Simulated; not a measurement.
# The self-interstitial O_i (4-fold void) in SnO2 (P4_2/mnm) at charge 0

Wanted: the geometry of O_i (4-fold void) at charge 0 in SnO2 (P4_2/mnm), and the states that it brings. We take a cell of 72 host atoms with 1 O put in.

Calculated with an electronic-structure code; plane-wave PAW DFT, PBEsol; relaxation and single points of a defect supercell.

## Step 1: Starting point

The cell holds 73 atoms: 24 Sn and 49 O. Its edges and angles: a = 9.537 Å, b = 9.538 Å, c = 9.634 Å, α = 90.0°, β = 90.0°, γ = 90.0°. It derives from SnO2 (space group P4_2/mnm). Nearest the centre at fractional (0.250, 0.000, 0.727): O73 at 0.00 Å, O15 at 1.82 Å, O36 at 1.82 Å, O35 at 2.01 Å, O16 at 2.01 Å, Sn14 at 2.45 Å, Sn50 at 2.45 Å, Sn31 at 2.60 Å.

Structure file:

```xyz
73
Lattice="9.5366 0.0000 0.0000 0.0000 9.5379 0.0000 0.0000 0.0000 9.6341" Properties=species:S:1:pos:R:3 pbc="T T T"
Sn    2.3841    2.3845    1.6057
Sn    0.0000    0.0000    0.0000
O     1.4603    1.4609    0.0000
O     3.8444    0.9235    1.6057
O     0.9239    3.8454    1.6057
O     3.3080    3.3080    0.0000
Sn    2.3841    2.3845    4.8171
Sn    0.0000    0.0000    3.2114
O     1.4603    1.4609    3.2114
O     3.8444    0.9235    4.8171
O     0.9239    3.8454    4.8171
O     3.3080    3.3080    3.2114
Sn    2.3841    2.3845    8.0284
Sn    0.0000    0.0000    6.4228
O     1.4603    1.4609    6.4228
O     3.8444    0.9235    8.0284
O     0.9239    3.8454    8.0284
O     3.3080    3.3080    6.4228
Sn    2.3841    7.1534    1.6057
Sn    0.0000    4.7689    0.0000
O     1.4603    6.2299    0.0000
O     3.8444    5.6925    1.6057
O     0.9239    8.6143    1.6057
O     3.3080    8.0770    0.0000
Sn    2.3841    7.1534    4.8171
Sn    0.0000    4.7689    3.2114
O     1.4603    6.2299    3.2114
O     3.8444    5.6925    4.8171
O     0.9239    8.6143    4.8171
O     3.3080    8.0770    3.2114
Sn    2.3841    7.1534    8.0284
Sn    0.0000    4.7689    6.4228
O     1.4603    6.2299    6.4228
O     3.8444    5.6925    8.0284
O     0.9239    8.6143    8.0284
O     3.3080    8.0770    6.4228
Sn    7.1524    2.3845    1.6057
Sn    4.7683    0.0000    0.0000
O     6.2286    1.4609    0.0000
O     8.6127    0.9235    1.6057
O     5.6921    3.8454    1.6057
O     8.0763    3.3080    0.0000
Sn    7.1524    2.3845    4.8171
Sn    4.7683    0.0000    3.2114
O     6.2286    1.4609    3.2114
O     8.6127    0.9235    4.8171
O     5.6921    3.8454    4.8171
O     8.0763    3.3080    3.2114
Sn    7.1524    2.3845    8.0284
Sn    4.7683    0.0000    6.4228
O     6.2286    1.4609    6.4228
O     8.6127    0.9235    8.0284
O     5.6921    3.8454    8.0284
O     8.0763    3.3080    6.4228
Sn    7.1524    7.1534    1.6057
Sn    4.7683    4.7689    0.0000
O     6.2286    6.2299    0.0000
O     8.6127    5.6925    1.6057
O     5.6921    8.6143    1.6057
O     8.0763    8.0770    0.0000
Sn    7.1524    7.1534    4.8171
Sn    4.7683    4.7689    3.2114
O     6.2286    6.2299    3.2114
O     8.6127    5.6925    4.8171
O     5.6921    8.6143    4.8171
O     8.0763    8.0770    3.2114
Sn    7.1524    7.1534    8.0284
Sn    4.7683    4.7689    6.4228
O     6.2286    6.2299    6.4228
O     8.6127    5.6925    8.0284
O     5.6921    8.6143    8.0284
O     8.0763    8.0770    6.4228
O     2.3841    0.0000    7.0045
```

The host's dielectric constants go in as inputs: (4.60, 4.60, 4.91) for the electrons alone, (13.48, 13.48, 10.41) with the ions, from a response run on this crystal (DFPT, PBEsol) at that run's own cell.

The cell's shortest repeat is 9.5 Å.

The total moment is held at 2 μB.

## Step 2: Relaxation, PBEsol

Each atom starts 0.05 Å or so off its site in a random direction: a symmetric start keeps its symmetry, and would miss off-centre moves and Jahn–Teller distortions. Forces are taken at one point at (¼, ¼, ¼). The moment is locked at 2 μB to get this spin state; other moments, where tried, are runs of their own.

The input, q0_M2.relax/input.yaml:

```yaml
crystal:
  lattice:
    - [4.76829321, 0.0, 0.0]
    - [0.0, 4.76893569, 0.0]
    - [0.0, 0.0, 3.21137958]
  atoms:
    - { symbol: Sn, position: [0.5, 0.5, 0.5] }
    - { symbol: Sn, position: [0.0, 0.0, 0.0] }
    - { symbol: O, position: [0.3062512, 0.30634092, 0.0] }
    - { symbol: O, position: [0.8062512, 0.19365908, 0.5] }
    - { symbol: O, position: [0.1937488, 0.80634092, 0.5] }
    - { symbol: O, position: [0.6937488, 0.69365908, 0.0] }
  supercell: [2, 2, 3]
  defects: [{ interstitial: { symbol: O, position: [0.25, 0.0, 0.727055] } }]
basis:
  ecutwfc: 420
  xc_grid: 2
hamiltonian:
  xc: pbesol
  pseudopotentials: { kind: paw, paw: { folder: soft_1 }, xc_functional: pbe }
kpoints:
  mp_grid: { grid: [1, 1, 1], shift: [0.25, 0.25, 0.25] }
magnetization:
  spin_polarized: true
  initial_magnetization: 2
  spin_locking: { lock_magnetization: hard }
scf:
  occupations: { method: fixed }
  max_iter: 60
output:
  forces: true
  charged_corrections: { epsilon: [4.6, 4.6, 4.91], static_epsilon: [13.48, 13.48, 10.41] }
relax:
  f_tol: 0.02
  max_steps: 80
  random_displacement: { amplitude: 0.05, seed: 641 }
checkpoint:
  write: "../q0_M2.relax.run"
  compress: false
  write_wavefunctions: true
  write_every: 100000
```

Started as:

```bash
dft run input.yaml --threads 4 --pin off --max-ram 15073MiB --backend cpu --events-out ev --progress --plain --runs-dir out
```

Numbers of over 12 decimals in the logs are rounded to 6 here.

What it wrote:

```text
[... repeated set-up lines and file paths are left out, and long positions are rounded to six places ...]
Engine: dft, aarch64-unknown-linux-gnu
Pseudopotentials: kind: paw
Pseudopotential: Sn, paw, valence charge 14, recommended cutoff 420 eV (normal), soft_1/Sn.paw
Pseudopotential: O, paw, valence charge 6, recommended cutoff 420 eV (normal), soft_1/O.paw
Functional definition: PBEsol
  exchange = pbesol_x
  correlation = pbesol_c
Crystal: 73 atoms, lattice volume = 876.309 Å³
Basis set: ecut = 420 eV, 17113 PW (Γ), exchange–correlation on 128×128×144 points (8 copies of the dense FFT grid, shifted against one another)
Bands: 389, of which v1, the nominal top of the filled ones, is band 315 counted from 1 (314 counted from 0)
Symmetry: 1 space group operations
k-points: 1
Non-local potential: Sn, projectors of the file, l = 0: 2, l = 1: 2, l = 2: 2, l = 3: 1
Non-local potential: O, projectors of the file, l = 0: 2, l = 1: 2, l = 2: 1
PAW form: soft (Blöchl's): semilocal exchange-correlation on the pseudo side does not see the compensation charge
PAW frozen core: Sn, regenerated for the run's functional, and the local potential with it (the file was generated under x = pbe(κ = 0.804, μ = 0.219515), c = pbe(β = 0.066725))
PAW frozen core: O, regenerated for the run's functional, and the local potential with it (the file was generated under x = pbe(κ = 0.804, μ = 0.219515), c = pbe(β = 0.066725))
PAW one-centre angular grid: Sn, 590 points (default); XC on 64 Gauss nodes
PAW one-centre angular grid: O, 110 points (default); XC on 64 Gauss nodes
Initial density: superposition of atomic densities (chi_scale 0.1, normalization cell, long waves kept (reshape's long-wave potential 0.25 eV rms))
Starting moments: Σ|m| = 2 μB on 73 of 73 sites
Initial wavefunctions: pseudopotential atomic-orbital guess
Functional: x = pbesol(κ = 0.804, μ = 0.123457), c = pbesol(β = 0.046)
SCF iter   1: F=—  HF=-170280.331706 eV  |F-HF|=—  |Δ(HF+E_count)|=         —  Δρ=4.90e-2 (↑3.92e-2 ↓4.90e-2)  dr2=9.14e1  dr2_m=6.28e-1  M=2.000 μB ∫|m|=2.021 μB  β_m=0.30  ethr=3.10e-3  ⟨swp⟩=4.0  Hψ=2512  notcnv=0  defer=140
preconditioner: auto → Resta (q_TF=auto, 2.582 Å⁻¹)  ε∞=3.5  [insulator: Δε(μ)=0.118 eV  Ē_g=19.819 eV  n_scr=250 (ndim 8)  ℏωp=31.5 eV  f_vac=0.000  ε∞_Penn≈3.5]
spin=Collinear: Resta preconditioning applied to the charge; magnetization (m = ρ↑ − ρ↓) channel mixes plain (no charge-response kernel on spin).
SCF iter   2: F=—  HF=-170272.971296 eV  |F-HF|=—  |Δ(HF+E_count)|=    7.36e0  Δρ=3.62e-2 (↑3.62e-2 ↓2.85e-2)  dr2=2.69e1  dr2_m=9.03e-1  M=2.000 μB ∫|m|=2.085 μB  β_m=0.30  ethr=3.10e-3  ⟨swp⟩=3.5  Hψ=1490  notcnv=0  defer=141
SCF iter   3: F=—  HF=-170270.043873 eV  |F-HF|=—  |Δ(HF+E_count)|=    2.93e0  Δρ=2.03e-2 (↑1.93e-2 ↓2.03e-2)  dr2=8.21e0  dr2_m=3.26e-1  M=2.000 μB ∫|m|=2.020 μB  β_m=0.41  ethr=3.10e-3  ⟨swp⟩=3.0  Hψ=1243  notcnv=0  defer=142
SCF iter   4: F=—  HF=-170269.127334 eV  |F-HF|=—  |Δ(HF+E_count)|=   9.17e-1  Δρ=1.10e-2 (↑1.10e-2 ↓1.08e-2)  dr2=2.44e0  dr2_m=2.22e-1  M=2.000 μB ∫|m|=2.037 μB  β_m=0.42  ethr=1.30e-3  ⟨swp⟩=2.0  Hψ=1144  notcnv=0  defer=142
SCF iter   5: F=—  HF=-170268.854169 eV  |F-HF|=—  |Δ(HF+E_count)|=   2.73e-1  Δρ=6.34e-3 (↑6.34e-3 ↓4.66e-3)  dr2=2.83e-1  dr2_m=1.28e-1  M=2.000 μB ∫|m|=2.054 μB  β_m=0.47  ethr=3.87e-4  ⟨swp⟩=2.0  Hψ=1276  notcnv=0  defer=142
SCF iter   6: F=—  HF=-170268.904876 eV  |F-HF|=—  |Δ(HF+E_count)|=   5.07e-2  Δρ=9.40e-3 (↑9.40e-3 ↓2.65e-3)  dr2=5.41e-1  dr2_m=2.22e-1  M=2.000 μB ∫|m|=2.074 μB  β_m=0.50  ethr=4.49e-5  ⟨swp⟩=2.0  Hψ=943  notcnv=0  defer=144
SCF iter   7: F=—  HF=-170269.115244 eV  |F-HF|=—  |Δ(HF+E_count)|=   2.10e-1  Δρ=1.54e-2 (↑1.54e-2 ↓2.98e-3)  dr2=3.43e0  dr2_m=4.09e-1  M=2.000 μB ∫|m|=2.079 μB  β_m=0.50  ethr=4.49e-5  ⟨swp⟩=3.5  Hψ=1814  notcnv=0  defer=144  recentre
SCF iter   8: F=—  HF=-170268.921358 eV  |F-HF|=—  |Δ(HF+E_count)|=   1.94e-1  Δρ=1.55e-3 (↑1.55e-3 ↓8.22e-4)  dr2=4.20e-2  dr2_m=3.45e-3  M=2.000 μB ∫|m|=2.065 μB  β_m=0.46  ethr=4.49e-5  ⟨swp⟩=3.0  Hψ=1380  notcnv=0  defer=144
SCF iter   9: F=—  HF=-170268.920366 eV  |F-HF|=—  |Δ(HF+E_count)|=   9.92e-4  Δρ=4.08e-4 (↑4.08e-4 ↓3.99e-4)  dr2=2.40e-3  dr2_m=7.03e-4  M=2.000 μB ∫|m|=2.068 μB  β_m=0.55  ethr=6.67e-6  ⟨swp⟩=2.0  Hψ=750  notcnv=0  defer=144
SCF iter  10: F=—  HF=-170268.922298 eV  |F-HF|=—  |Δ(HF+E_count)|=   1.93e-3  Δρ=3.91e-4 (↑3.91e-4 ↓2.12e-4)  dr2=1.74e-3  dr2_m=3.25e-4  M=2.000 μB ∫|m|=2.068 μB  β_m=0.67  ethr=3.81e-7  ⟨swp⟩=2.0  Hψ=1272  notcnv=0  defer=142
SCF iter  11: F=—  HF=-170268.922520 eV  |F-HF|=—  |Δ(HF+E_count)|=   2.22e-4  Δρ=1.75e-4 (↑1.51e-4 ↓1.75e-4)  dr2=6.23e-4  dr2_m=5.99e-5  M=2.000 μB ∫|m|=2.069 μB  β_m=0.60  ethr=2.76e-7  ⟨swp⟩=2.0  Hψ=984  notcnv=0  defer=142
SCF iter  12: F=—  HF=-170268.922526 eV  |F-HF|=—  |Δ(HF+E_count)|=   6.23e-6  Δρ=5.25e-5 (↑3.16e-5 ↓5.25e-5)  dr2=2.37e-5  dr2_m=9.46e-6  M=2.000 μB ∫|m|=2.070 μB  β_m=0.70  ethr=9.89e-8  ⟨swp⟩=2.0  Hψ=1102  notcnv=0  defer=142
SCF iter  13: F=—  HF=-170268.922537 eV  |F-HF|=—  |Δ(HF+E_count)|=   1.07e-5  Δρ=2.71e-5 (↑2.71e-5 ↓2.00e-5)  dr2=9.43e-6  dr2_m=2.31e-6  M=2.000 μB ∫|m|=2.070 μB  β_m=0.69  ethr=1.59e-9  ⟨swp⟩=4.0  Hψ=2338  notcnv=0
SCF iter  14: F=-170268.922536 eV  HF=-170268.922537 eV  |F-HF|=9.38e-7  |Δ(HF+E_count)|=   6.48e-7  Δρ=9.47e-6 (↑9.47e-6 ↓8.17e-6)  dr2=1.33e-6  dr2_m=3.05e-7  M=2.000 μB ∫|m|=2.070 μB  ethr=1.50e-9  ⟨swp⟩=3.0  Hψ=1878  notcnv=0
SCF 1 converged in 14 iterations: F = -170268.922536 eV  dr2 = 1.33e-6
  greatest PAW one-centre occupation: 0.997 electrons in one spin orbital (limit 2), on the Sn atom at site 6 (counted from 0), in its partial waves of l = 2
relax step   1: F+E_penalty+E_count = -170268.92253649 eV  Δ(F+E_penalty+E_count) = +0.000e0 eV  max|allowed force component| = 3.996e0 eV/Å  Δτ_max = 0.0000 Å  (14 SCF iters, dr2 threshold 1.00e-5 eV, accepted)
[... the SCF cycles and remarks between the steps are left out from here to the last step ...]
relax step   2: F+E_penalty+E_count = -170272.20266288 eV  Δ(F+E_penalty+E_count) = -3.280e0 eV  max|allowed force component| = 2.617e0 eV/Å  Δτ_max = 0.1981 Å  (8 SCF iters, dr2 threshold 1.00e-4 eV, accepted)
relax step   3: F+E_penalty+E_count = -170273.15038962 eV  Δ(F+E_penalty+E_count) = -9.477e-1 eV  max|allowed force component| = 3.632e-1 eV/Å  Δτ_max = 0.1954 Å  (7 SCF iters, dr2 threshold 1.00e-4 eV, accepted)
relax step   4: F+E_penalty+E_count = -170273.25354588 eV  Δ(F+E_penalty+E_count) = -1.032e-1 eV  max|allowed force component| = 5.962e-1 eV/Å  Δτ_max = 0.2000 Å  (9 SCF iters, dr2 threshold 8.24e-6 eV, accepted)
relax step   5: F+E_penalty+E_count = -170273.27519226 eV  Δ(F+E_penalty+E_count) = -2.165e-2 eV  max|allowed force component| = 4.131e-1 eV/Å  Δτ_max = 0.2000 Å  (8 SCF iters, dr2 threshold 2.22e-5 eV, accepted)
relax step   6: F+E_penalty+E_count = -170273.30340593 eV  Δ(F+E_penalty+E_count) = -2.821e-2 eV  max|allowed force component| = 1.205e-1 eV/Å  Δτ_max = 0.0777 Å  (6 SCF iters, dr2 threshold 8.19e-5 eV, accepted)
relax step   7: F+E_penalty+E_count = -170273.27615417 eV  Δ(F+E_penalty+E_count) = +2.725e-2 eV  max|allowed force component| = 4.218e-1 eV/Å  Δτ_max = 0.2000 Å  (10 SCF iters, dr2 threshold 1.24e-6 eV, rejected (line search))
relax step   8: F+E_penalty+E_count = -170273.30900877 eV  Δ(F+E_penalty+E_count) = -5.603e-3 eV  max|allowed force component| = 5.158e-2 eV/Å  Δτ_max = 0.0860 Å  (10 SCF iters, accepted)
relax step   9: F+E_penalty+E_count = -170273.30960915 eV  Δ(F+E_penalty+E_count) = -6.004e-4 eV  max|allowed force component| = 2.098e-2 eV/Å  Δτ_max = 0.0050 Å  (7 SCF iters, accepted)
relax step  10: F+E_penalty+E_count = -170273.30915855 eV  Δ(F+E_penalty+E_count) = +4.506e-4 eV  max|allowed force component| = 5.137e-2 eV/Å  Δτ_max = 0.0149 Å  (8 SCF iters, rejected (line search))
SCF iter   1: F=—  HF=-170273.307059 eV  |F-HF|=—  |Δ(HF+E_count)|=         —  Δρ=7.04e-4 (↑4.17e-4 ↓7.04e-4)  dr2=1.22e-3  dr2_m=2.03e-3  M=2.000 μB ∫|m|=2.206 μB  β_m=0.30  ethr=1.51e-6  ⟨swp⟩=5.0  Hψ=1589  notcnv=0  defer=144
SCF iter   2: F=—  HF=-170273.307654 eV  |F-HF|=—  |Δ(HF+E_count)|=   5.95e-4  Δρ=4.76e-4 (↑3.15e-4 ↓4.76e-4)  dr2=3.33e-4  dr2_m=1.05e-3  M=2.000 μB ∫|m|=2.206 μB  β_m=0.56  ethr=1.94e-7  ⟨swp⟩=2.0  Hψ=1188  notcnv=0  defer=138
SCF iter   3: F=—  HF=-170273.308485 eV  |F-HF|=—  |Δ(HF+E_count)|=   8.31e-4  Δρ=2.61e-4 (↑1.04e-4 ↓2.61e-4)  dr2=7.62e-4  dr2_m=1.47e-4  M=2.000 μB ∫|m|=2.206 μB  β_m=0.49  ethr=5.28e-8  ⟨swp⟩=2.5  Hψ=1270  notcnv=0  defer=138
SCF iter   4: F=—  HF=-170273.308452 eV  |F-HF|=—  |Δ(HF+E_count)|=   3.31e-5  Δρ=3.13e-5 (↑2.24e-5 ↓3.13e-5)  dr2=8.33e-6  dr2_m=2.70e-6  M=2.000 μB ∫|m|=2.206 μB  β_m=0.60  ethr=5.28e-8  ⟨swp⟩=2.5  Hψ=1007  notcnv=0  defer=138
SCF iter   5: F=—  HF=-170273.309823 eV  |F-HF|=—  |Δ(HF+E_count)|=   1.37e-3  Δρ=1.75e-5 (↑9.88e-6 ↓1.75e-5)  dr2=4.51e-6  dr2_m=5.68e-7  M=2.000 μB ∫|m|=2.205 μB  β_m=0.59  ethr=1.32e-9  ⟨swp⟩=2.5  Hψ=1228  notcnv=0  defer=138
SCF iter   6: F=—  HF=-170273.309823 eV  |F-HF|=—  |Δ(HF+E_count)|=   3.00e-7  Δρ=6.95e-6 (↑4.40e-6 ↓6.95e-6)  dr2=8.11e-7  dr2_m=8.10e-8  M=2.000 μB ∫|m|=2.205 μB  β_m=0.53  ethr=7.16e-10  ⟨swp⟩=2.0  Hψ=982  notcnv=0  defer=138
iter 7 did not close the SCF: its close was put off for a magnetic moment that had not settled (scf_convergence_deferred on its scf_iter line)
SCF iter   7: F=-170273.309822 eV  HF=-170273.309822 eV  |F-HF|=1.21e-8  |Δ(HF+E_count)|=   6.04e-8  Δρ=2.14e-6 (↑1.94e-6 ↓2.14e-6)  dr2=5.99e-8  dr2_m=1.87e-8  M=2.000 μB ∫|m|=2.205 μB  β_m=0.71  ethr=1.59e-11  ⟨swp⟩=2.5  Hψ=2460  notcnv=0
SCF iter   8: F=-170273.309822 eV  HF=-170273.309823 eV  |F-HF|=2.65e-8  |Δ(HF+E_count)|=   3.17e-8  Δρ=1.39e-6 (↑1.01e-6 ↓1.39e-6)  dr2=3.85e-8  dr2_m=2.49e-9  M=2.000 μB ∫|m|=2.205 μB  ethr=9.51e-12  ⟨swp⟩=2.0  Hψ=1994  notcnv=0
SCF 11 converged in 8 iterations: F = -170273.309822 eV  dr2 = 3.85e-8
relax step  11: F+E_penalty+E_count = -170273.30982248 eV  Δ(F+E_penalty+E_count) = -2.133e-4 eV  max|allowed force component| = 9.818e-3 eV/Å  Δτ_max = 0.0064 Å  (8 SCF iters, accepted)
NSCF: frozen V_eff on 1 k-points
the band table was solved once a step of the walk had ended and its energy, with any forces and stress, was formed, with the checks that follow a solve (3344 applications of the Hamiltonian). They found nothing against the state; [...]
SCF converged after 8 iterations
Stability checked in part: among states of this total moment the steps that led to this state did not find it unstable. No probe was made; neither looks for a lower state of another moment (fixed_total_moment; see scf.lower_state_search)
Magnetization: 2.0000 μB (316.0000 up, 314.0000 down)
Absolute magnetization: 2.2093 μB (∫|ρ↑−ρ↓|, with the PAW one-centre terms)
Spin contamination: 0.0108 ħ² per cell (⟨S²⟩ above its minimum at these occupations)
Per-site moments (μB) at R_I (Å): [(-5.199862616493046e-5, 0.850058), (-0.000661478, 0.844509), (-0.00019493, 0.855773), [... 70 left out ...]
Free energy (F): -170273.309822 eV
Harris-Foulkes:  -170273.309823 eV  (|F-HF|=2.65e-8)
Internal energy: -170273.309822 eV  (E = F + TS)
E sigma→0 (E₀):  -170273.309822 eV
Fermi energy:    9.221559 (↑ 9.210485, ↓ 9.221559) eV
--- Per-component energies (eV) ---
  E_band       = -1533.236799
  E_kinetic    = 12349.001039
  E_local      = -38260.580522  (includes V_loc(G=0)·N_el)
  E_nonlocal   = 6125.801412
  E_hartree    = 17321.083619
  E_xc         = -6432.175481
  E_vxc        = -6353.108761  (∫ρ·V_xc dr)
  E_paw        = -110906.596713  (= ΣΔE_a)
  E_vpaw       = -10036.560982  (= ΣTr[D̂ρ^β])
  E_aug_tail   = 0.047338  (compensation charges beyond the density's cutoff)
  E_ewald      = -50478.455772
  E_core_change = 8.565257  (= ΣΔE_core)
  E_smearing   = -0.000000  (= −TS)
  E_closure    = 0.000000  (closes the sum)
  Σ components = -170273.309822   (vs F -170273.309822, Δ=0.00e0)
--- Forces (eV/Å), atoms counted from 1 ---
  atom   1  Sn     0.00234141    -0.00103098    -0.00244758
  atom   2  Sn    -0.00054356     0.00057602     0.00981791
  [... 10 atoms left out ...]
  atom  13  Sn     0.00114913     0.00059965    -0.00178129
  atom  14  Sn    -0.00521770    -0.00357252    -0.00658057
  atom  15  O      0.00222908    -0.00156605     0.00577253
  atom  16  O      0.00064552    -0.00224539     0.00078437
  [... 12 atoms left out ...]
  atom  29  O      0.00203895    -0.00216933    -0.00485760
  [... 1 atom left out ...]
  atom  31  Sn     0.00058554    -0.00095081    -0.00333498
  [... 3 atoms left out ...]
  atom  35  O     -0.00151129     0.00619506    -0.00109363
  atom  36  O     -0.00048784     0.00961562     0.00081648
  [... 13 atoms left out ...]
  atom  50  Sn    -0.00121180    -0.00057719     0.00536180
  [... 22 atoms left out ...]
  atom  73  O      0.00713774    -0.00712193     0.00250563
  max |Σ_I F_I| component: 3.71e-5 eV/Å
--- Band table (eV) ---
  k-point 0 ↑: bands = ["-11.7183", "-11.6905", "-11.6763", "-11.6537", [... 381 left out ...] "19.9671", "20.0303", "20.0848", "20.1226"]
  k-point 0 ↓: bands = ["-11.7138", "-11.6774", "-11.6707", "-11.6453", [... 381 left out ...] "19.9731", "20.0439", "20.1013", "20.1368"]
--- Relaxed structure (11 steps of the walk, 9 accepted, 0 SCFs on fresh bases) ---
  F+E_penalty+E_count = -170273.30982248 eV   max|allowed force component| = 9.818e-3 eV/Å
  atoms:
    - { symbol: Sn, position: [0.248672, 0.249248, 0.165561] }
    - { symbol: Sn, position: [-0.003273, 0.001413, 0.003645] }
    [... 10 atoms left out ...]
    - { symbol: Sn, position: [0.252079, 0.252016, 0.832216] }
    - { symbol: Sn, position: [0.003148, -0.003613, 0.665982] }
    - { symbol: O, position: [0.133206, 0.182065, 0.663371] }
    - { symbol: O, position: [0.420007, 0.112725, 0.834333] }
    [... 12 atoms left out ...]
    - { symbol: O, position: [0.094548, 0.897992, 0.495417] }
    [... 1 atom left out ...]
    - { symbol: Sn, position: [0.250262, 0.747305, 0.834581] }
    [... 3 atoms left out ...]
    - { symbol: O, position: [0.064516, 0.867320, 0.850754] }
    - { symbol: O, position: [0.368082, 0.827897, 0.663272] }
    [... 13 atoms left out ...]
    - { symbol: Sn, position: [0.503760, 0.002629, 0.667971] }
    [... 22 atoms left out ...]
    - { symbol: O, position: [0.213821, -0.022110, 0.733885] }
```

The job ended after 6.4 min (4 threads of Arm Neoverse V2, shared host; peak memory 3.7 GiB; 25 min of CPU time).

The steps of the relaxation:

```tsv
step	energy less that of the first step (eV)	largest force component (eV/Å)
1	0.0000	3.9958
2	-3.2801	2.6168
3	-4.2279	0.3632
4	-4.3310	0.5962
5	-4.3527	0.4131
6	-4.3809	0.1205
7	-4.3536	0.4218
8	-4.3865	0.0516
9	-4.3871	0.0210
10	-4.3866	0.0514
11	-4.3873	0.0098
```

Relaxation steps 7, 10 were tried and not accepted.

The atoms that moved most (Å, from the sites as typed, ahead of the random displacement, the mean shift of all atoms taken out):

```tsv
atom	dx	dy	dz	length
O35	-0.310	-0.343	0.165	0.491
O73	-0.347	-0.212	0.063	0.411
O15	-0.192	0.274	-0.034	0.337
O36	0.201	-0.182	-0.035	0.273
O16	0.159	0.151	0.007	0.219
O60	-0.081	0.051	0.033	0.101
O21	0.070	-0.063	0.030	0.099
O11	0.028	0.064	-0.023	0.074
```

The largest force component ends at 0.0098 eV/Å, within the tolerance of 0.02 eV/Å. The energy fell by 4.39 eV, counted from the randomly displaced start.

Neighbours of O73 at the end:

```tsv
atom	distance (Å)
O35	2.099
Sn14	2.120
O36	2.162
O15	2.201
Sn31	2.429
O16	2.541
O29	2.674
Sn13	2.805
Sn50	2.847
```

[end of part 1 of 2]

[Logs are printed without paths, hosts, clocks, repeated set-up lines and the standing remarks that a program may print on its own settings, such as how far it seeks lower states.]

[Hosts, paths, dates, database ids (printed as entryN), source tags and the programs' standing remarks are cut or masked in the printed files.]

[A defect's name tells the site on which it was built; relaxed atoms can leave that site.]

[For some hosts the program warned that the k-mesh of the response run may be too coarse for force constants and the static dielectric constant; such warnings are not shown here.]
